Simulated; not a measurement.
## HfSi2 (Cmcm): the Drude term of Re ε in the infrared

Re ε of HfSi2 (Cmcm) along x at low photon energies is read from one computed spectrum; the carriers' damping was typed as γ = 0.1 eV. x, y and z are the Cartesian axes of the input cell.

Symmetry: Cmcm, No. 63, orthorhombic system. The conventional cell has a = 3.672 Å, b = 14.570 Å, c = 3.641 Å, α = 90.00°, β = 90.00°, γ = 90.00°. Around Hf on site c lie 10 Si at 2.67 to 3.02 Å. Si on site c is surrounded by 4 Si at 2.59 Å and 4 Hf at 2.78 to 2.79 Å. Si on site c is surrounded by 2 Si at 2.50 Å and 4 Hf at 2.67 Å.

Method: PBE, independent particles, k-mesh 6×6×6 with interpolation inside its cells, Gaussian parameter 0.15 eV.

Launch of the response step: `dft run input.yaml --threads 4 --pin off --max-ram 8192MiB --backend cpu --events-out ev --progress --plain --runs-dir out`. The run took 6.7 min, on 4 threads of Arm Neoverse V1, with other jobs on the host.

```
photon energy E (eV)  wavelength (µm)    Re ε
                0.25             4.96  -163.1
                0.30             4.13  -104.3
                0.35             3.54   -67.9
                0.40             3.10       ?
                0.50             2.48   -21.7
                0.60             2.07   -13.6
                0.70             1.77   -11.2
```

A Drude term over a constant background gives Re ε = ε_b − ωp²/(E² + γ²), linear in 1/(E² + γ²).

Working, on the rows shown:

| x = 1/(E² + γ²) (eV⁻²) | y = Re ε |
| --- | --- |
| 13.7931 | -163.1 |
| 10 | -104.3 |
| 7.54717 | -67.9 |
| 3.84615 | -21.7 |
| 2.7027 | -13.6 |
| 2 | -11.2 |

Means: x̄ = 6.6482, ȳ = -63.633. Σ(x − x̄)(y − ȳ) = -1409, Σ(x − x̄)² = 108.1. Slope = -1409 / 108.1 = -13.04; intercept = ȳ − slope · x̄ = 23.035. The line misses the rows shown by at most 8.2.

Question: Predict the last column of the withheld row from the fit.

Answer: At x = 5.8824 the line gives y = -53.65. The run gave -44.9, so the interpolation is off by 8.7, 6 % of the range in the table.

Refitted with all rows, the slope is -13.09 and the intercept 24.631. These give ωp = √(−slope) = 3.62 eV, against 4.22 eV from the program's Fermi-surface sum, and an intercept of 24.6. Taking the program's Drude term off the rows leaves 82 at the lowest energy and 24 at the highest, so the background isn't constant: interband transitions lie in or near the window, and neither fitted number can be trusted. The values come from a sum over the points of one k-mesh and carry its error, which is largest for Fermi-surface quantities. Spin-orbit coupling is left out.

[Logs are printed without paths, hosts, clocks, repeated set-up lines and the standing remarks that a program may print on its own settings, such as how far it seeks lower states.]
